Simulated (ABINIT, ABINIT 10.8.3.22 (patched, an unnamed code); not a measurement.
## AlGaN2 (P3m1): one start, several treatments of the self-energy

Aim: compare treatments of exchange, screening and correlation for the gap of AlGaN2 (P3m1).

Calculated with ABINIT 10.8.3.22 (patched build); LDA and many-body steps on it, plane waves.

Report form: the programs' logs are mostly left out.

### 1. The starting structure

Symmetry: P3m1, No. 156, trigonal system. Conventional cell: a = 3.145 Å, b = 3.145 Å, c = 5.097 Å, α = 90.00°, β = 90.00°, γ = 120.00°. Al has 4 N at 1.89 to 1.90 Å nearest. Nearest to Ga lie 4 N at 1.93 to 1.96 Å. Nearest to N lie 3 Al at 1.90 Å and 1 Ga at 1.96 Å. N has 1 Al at 1.89 Å and 3 Ga at 1.93 Å nearest. Farther neighbours and most contacts between anions are not listed.

The cell and positions are those that the Materials Project relaxed with its own functionals (PBE, PBE+U or r2SCAN), kept fixed.

### 2. Empty states on the mesh, 3×3×2 mesh, 91 bands

This step: ABINIT 10.8.3.22 (patched build); DFT, LDA, plane waves, norm-conserving pseudopotentials.

The sums over transitions need many empty states on a uniform mesh; this step solves for them.

Input file run.abi:

```
acell 3*1.0 Angstrom
rprim 
  3.145282644058 -0.000000000015 0.000000000000
  -1.572641322016 2.723894671844 0.000000000000
  0.000000000000 0.000000000000 5.096893730000
ntypat 3
znucl 13 31 7
natom 4
typat 1 2 3 3
xred 
  0.000000000000 0.000000000000 0.999263770000
  0.666666666667 0.333333333333 0.497174210000
  0.666666666667 0.333333333333 0.111803640000
  0.000000000000 0.000000000000 0.628158390000
pp_dirpath "pseudos"
pseudos "Al.upf, Ga.upf, N.upf"
ecut 36
ngkpt 3 3 2
nshiftk 1
shiftk 0 0 0
kptopt 1
chksymbreak 0
iscf -2
irdden 1
istwfk *1
nband 91
nbdbuf 8
tolwfr 1e-09
nstep 60
prtvol 0
indata_prefix "in"
outdata_prefix "out"
tmpdata_prefix "tmp"
```

Started as:

```console
$ abinit run.abi > log
```

The job ended after 68 s (1 MPI rank of Arm Neoverse N1, shared host; peak memory 0.09 GiB).

Numbers from this step:

```yaml
gap: 2.921 eV
k_of_the_valence_top: 0, 0, 0
k_of_the_conduction_bottom: 0, 0, 0
least_direct_gap: 2.921 eV
k_points_computed: 6
lowest_point_of_the_top_converged_band_above_the_valence_top: 69.1390 eV
```

On this mesh the gap is 2.921 eV.

The density comes from a self-consistent run that is not shown.

### 3. Screening, 3×3×2 mesh, 41 bands, screening to 114.3 eV

The RPA dielectric matrix is built and inverted for each q.

This step: RPA screening on LDA, plane waves, norm-conserving pseudopotentials.

run.abi: that of step 2 with these lines changed.

```diff
@@ -22,10 +22,11 @@
 chksymbreak 0
-iscf -2
-irdden 1
 istwfk *1
-nband 91
-nbdbuf 8
-tolwfr 1e-09
-nstep 60
-prtvol 0
+occopt 1
+irdwfk 1
+optdriver 3
+nband 41
+ecuteps 4.2
+inclvkb 2
+awtr 1
+symchi 1
 indata_prefix "in"
```

Started as:

```console
$ abinit run.abi > log
```

Run time: 17 s. Hardware: 1 MPI rank; peak memory 0.15 GiB.

Numbers from this step:

- ε∞ with local fields, on this mesh, along the program's q direction: 6.600
- the same without local fields: 7.122
- plasma frequency: 28.65 eV
- plane waves in the screening matrix: 135

Local fields lower ε∞ by 7 %. On a Γ-centred mesh this coarse the value itself is usually too large, while a short band sum pulls it down.

### 4. G0W0, Godby-Needs plasmon pole

The self-energy is evaluated for the states that the input lists, and the levels follow from it, in one-shot runs by the linearised quasiparticle equation.

This step: G0W0 on LDA, plane waves, norm-conserving pseudopotentials.

run.abi: that of step 3 with these lines changed.

```diff
@@ -25,8 +25,15 @@
 irdwfk 1
-optdriver 3
+optdriver 4
 nband 41
+gwcalctyp 0
+ecutsigx 36
+symsigma 1
+nkptgw 1
+kptgw 
+  0.0000000000 0.0000000000 0.0000000000
+bdgw 
+  12 15
 ecuteps 4.2
-inclvkb 2
-awtr 1
-symchi 1
+irdscr 1
+ppmodel 1
 indata_prefix "in"
```

Started as:

```console
$ abinit run.abi > log
```

It took 6.2 s on 1 MPI rank; peak memory 0.16 GiB.

Numbers from this step:

```yaml
g0w0_gap_on_the_points_computed: 3.795 eV
starting_gap_on_the_mesh: 2.921 eV
k_of_the_valence_top: 0, 0, 0
k_of_the_conduction_bottom: 0, 0, 0
z_at_the_valence_top: 0.794
z_at_the_conduction_bottom: 0.817
least_direct_g0w0_gap_on_the_computed_points: 3.795 eV
```

The gap on the mesh goes from 2.92 eV to 3.80 eV, a correction of +0.87 eV.

### 5. G0W0, Hybertsen-Louie plasmon pole

run.abi: that of step 4 with these lines changed.

```diff
@@ -37,3 +37,3 @@
 irdscr 1
-ppmodel 1
+ppmodel 2
 indata_prefix "in"
```

Started as:

```console
$ abinit run.abi > log
```

Wall time 6.7 s (1 MPI rank); peak memory 0.16 GiB.

This step gave:

```yaml
g0w0_gap_on_the_points_computed: 3.823 eV
starting_gap_on_the_mesh: 2.921 eV
k_of_the_valence_top: 0, 0, 0
k_of_the_conduction_bottom: 0, 0, 0
z_at_the_valence_top: 0.859
z_at_the_conduction_bottom: 0.868
least_direct_g0w0_gap_on_the_computed_points: 3.823 eV
```

Against G0W0 in ABINIT (3×3×2 mesh, 41 bands, screening to 114.3 eV, Godby-Needs plasmon pole), the gap moves by +0.028 eV.

### 6. G0W0, von der Linden-Horsch plasmon pole

run.abi: that of step 5 with these lines changed.

```diff
@@ -37,3 +37,3 @@
 irdscr 1
-ppmodel 2
+ppmodel 3
 indata_prefix "in"
```

Started as:

```console
$ abinit run.abi > log
```

Elapsed: 5.3 s, on 1 MPI rank; peak memory 0.16 GiB.

Numbers from this step:

```
G0W0 gap on the points computed              : 3.763 eV
starting gap on the mesh                     : 2.921 eV
k of the valence top                         : 0, 0, 0
k of the conduction bottom                   : 0, 0, 0
least direct G0W0 gap on the computed points : 3.763 eV
```

Against G0W0 in ABINIT (3×3×2 mesh, 41 bands, screening to 114.3 eV, Godby-Needs plasmon pole), the gap moves by −0.032 eV.

### 7. One-shot COHSEX

This step: one-shot COHSEX on LDA, plane waves, norm-conserving pseudopotentials.

run.abi: that of step 6 with these lines changed.

```diff
@@ -27,3 +27,3 @@
 nband 41
-gwcalctyp 0
+gwcalctyp 7
 ecutsigx 36
@@ -37,3 +37,2 @@
 irdscr 1
-ppmodel 3
 indata_prefix "in"
```

Started as:

```console
$ abinit run.abi > log
```

Run time: 4.7 s. Hardware: 1 MPI rank; peak memory 0.16 GiB.

This step gave:

- quasiparticle gap on the points computed: 4.889 eV
- starting gap on the mesh: 2.921 eV
- k of the valence top: 0, 0, 0
- k of the conduction bottom: 0, 0, 0
- least direct quasiparticle gap on the computed points: 4.889 eV

Against G0W0 in ABINIT (3×3×2 mesh, 41 bands, screening to 114.3 eV, Godby-Needs plasmon pole), the gap moves by +1.094 eV.

### 8. One-shot Hartree-Fock

This step: one-shot Hartree-Fock on LDA, plane waves, norm-conserving pseudopotentials.

run.abi: that of step 7 with these lines changed.

```diff
@@ -26,4 +26,4 @@
 optdriver 4
-nband 41
-gwcalctyp 7
+nband 17
+gwcalctyp 5
 ecutsigx 36
@@ -35,4 +35,4 @@
   12 15
-ecuteps 4.2
-irdscr 1
+ixc_sigma 40
+fftgw 31
 indata_prefix "in"
```

Started as:

```console
$ abinit run.abi > log
```

Elapsed: 4.6 s, on 1 MPI rank; peak memory 0.15 GiB.

This step gave:

```
quasiparticle gap on the points computed              : 11.18 eV
starting gap on the mesh                              : 2.921 eV
k of the valence top                                  : 0, 0, 0
k of the conduction bottom                            : 0, 0, 0
least direct quasiparticle gap on the computed points : 11.18 eV
```

Against G0W0 in ABINIT (3×3×2 mesh, 41 bands, screening to 114.3 eV, Godby-Needs plasmon pole), the gap moves by +7.386 eV.

### 9. Screening, 3×3×2 mesh, 41 bands, screening to 114.3 eV

This step: RPA screening on LDA, plane waves, norm-conserving pseudopotentials.

run.abi: that of step 8 with these lines changed.

```diff
@@ -25,14 +25,14 @@
 irdwfk 1
-optdriver 4
-nband 17
-gwcalctyp 5
-ecutsigx 36
-symsigma 1
-nkptgw 1
-kptgw 
-  0.0000000000 0.0000000000 0.0000000000
-bdgw 
-  12 15
-ixc_sigma 40
-fftgw 31
+optdriver 3
+nband 41
+ecuteps 4.2
+inclvkb 2
+awtr 1
+symchi 1
+gwcalctyp 2
+nfreqre 16
+freqremax 40 eV
+nfreqim 8
+spmeth 1
+nomegasf 120
 indata_prefix "in"
```

Started as:

```console
$ abinit run.abi > log
```

Wall time 20 s (1 MPI rank); peak memory 0.17 GiB.

This step gave:

| Item | Value |
| --- | --- |
| ε∞ with local fields, on this mesh, along the program's q direction | 6.609 |
| the same without local fields | 7.132 |
| plasma frequency | 28.65 eV |
| plane waves in the screening matrix | 135 |

### 10. G0W0, contour deformation

This step: G0W0 on LDA, plane waves, norm-conserving pseudopotentials.

run.abi: that of step 9 with these lines changed.

```diff
@@ -25,14 +25,14 @@
 irdwfk 1
-optdriver 3
+optdriver 4
 nband 41
+gwcalctyp 2
+ecutsigx 36
+symsigma 1
+nkptgw 1
+kptgw 
+  0.0000000000 0.0000000000 0.0000000000
+bdgw 
+  12 15
 ecuteps 4.2
-inclvkb 2
-awtr 1
-symchi 1
-gwcalctyp 2
-nfreqre 16
-freqremax 40 eV
-nfreqim 8
-spmeth 1
-nomegasf 120
+irdscr 1
 indata_prefix "in"
```

Started as:

```console
$ abinit run.abi > log
```

Wall time 5.6 s (1 MPI rank); peak memory 0.19 GiB.

This step gave:

```
G0W0 gap on the points computed              : 3.785 eV
starting gap on the mesh                     : 2.921 eV
k of the valence top                         : 0, 0, 0
k of the conduction bottom                   : 0, 0, 0
least direct G0W0 gap on the computed points : 3.785 eV
```

Against G0W0 in ABINIT (3×3×2 mesh, 41 bands, screening to 114.3 eV, Godby-Needs plasmon pole), the gap moves by −0.010 eV.

### 11. The runs together

Times are wall times on 1 MPI rank of Arm Neoverse N1, shared host, good to a factor of about two. A run's time includes the screening step that it read.

```csv
run,mesh,bands,screening cutoff (eV),DFT gap (eV),gap on the mesh (eV),direct (eV),ε∞ used,time
"G0W0, Godby-Needs plasmon pole",3×3×2,41,114.3,2.921,3.795,3.795,6.60,23 s
"G0W0, Hybertsen-Louie plasmon pole",3×3×2,41,114.3,2.921,3.823,3.823,6.60,24 s
"G0W0, von der Linden-Horsch plasmon pole",3×3×2,41,114.3,2.921,3.763,3.763,6.60,22 s
one-shot COHSEX,3×3×2,41,114.3,2.921,4.889,4.889,6.60,22 s
one-shot Hartree-Fock,3×3×2,-,-,2.921,11.181,11.181,-,4.6 s
"G0W0, contour deformation",3×3×2,41,114.3,2.921,3.785,3.785,6.61,26 s
```

### 12. Summary of results

| Property | Result |
| --- | --- |
| G0W0, Godby-Needs plasmon pole | 3.795 eV |
| G0W0, Hybertsen-Louie plasmon pole | 3.823 eV |
| G0W0, von der Linden-Horsch plasmon pole | 3.763 eV |
| one-shot COHSEX | 4.889 eV |
| one-shot Hartree-Fock | 11.181 eV |
| G0W0, contour deformation | 3.785 eV |
| known limits | not at the basis limit; exchange with frozen shells missing; no spin-orbit coupling; coarse k mesh |

**Reading.** G0W0, Hybertsen-Louie plasmon pole: +0.028 eV against G0W0, Godby-Needs plasmon pole. G0W0, von der Linden-Horsch plasmon pole: −0.032 eV against G0W0, Godby-Needs plasmon pole. One-shot COHSEX: +1.094 eV against G0W0, Godby-Needs plasmon pole. One-shot Hartree-Fock: +7.386 eV against G0W0, Godby-Needs plasmon pole. G0W0, contour deformation: −0.010 eV against G0W0, Godby-Needs plasmon pole. Bare exchange alone opens the gap to 11.18 eV; against G0W0, correlation takes back 7.39 eV. Static COHSEX lies above G0W0: it lacks the factor Z and overstates the Coulomb hole of the filled states. Bands and cutoff are finite, so the gap is not at the basis limit. The miss can reach some tenths of an eV and take either sign; the mesh is an error of its own. In the G0W0 runs levels were corrected at 1 k point alone, so a gap called «on the mesh» is the least over those, and an edge elsewhere would be missed. The 3×3×2 mesh is coarse for this cell, which bears on the long-range parts of exchange and screening. The norm-conserving file of at least one element keeps a d shell over frozen s and p shells of the same row. Exchange with those shells is missing from the self-energy, an error of 0.3 to 0.9 eV in cases checked, whose sign depends on which edge lies on those atoms. The many-body steps are scalar-relativistic: spin-orbit coupling is not in them.

[Paths, hosts, dates, memory and timing lines, banners, echoed tables and standing remarks are left out of the program output.]

[Logs are printed without paths, hosts, clocks, repeated set-up lines and the standing remarks that a program may print on its own settings, such as how far it seeks lower states.]

[Runs of the session that timed out or met a known fault of the program may be left out.]

[Hosts, paths, dates, database ids (printed as entryN), source tags and the programs' standing remarks are cut or masked in the printed files.]

[G0W0 gaps are taken among the corrected bands and points alone; a level outside them can change the order at an edge.]

[Where the unnamed code stands beside ABINIT at settings called matched, ABINIT's density can come from a denser mesh and the files from another edition; pairs whose starting gaps differed by over 0.03 eV were left out, so agreement reads better than it is.]
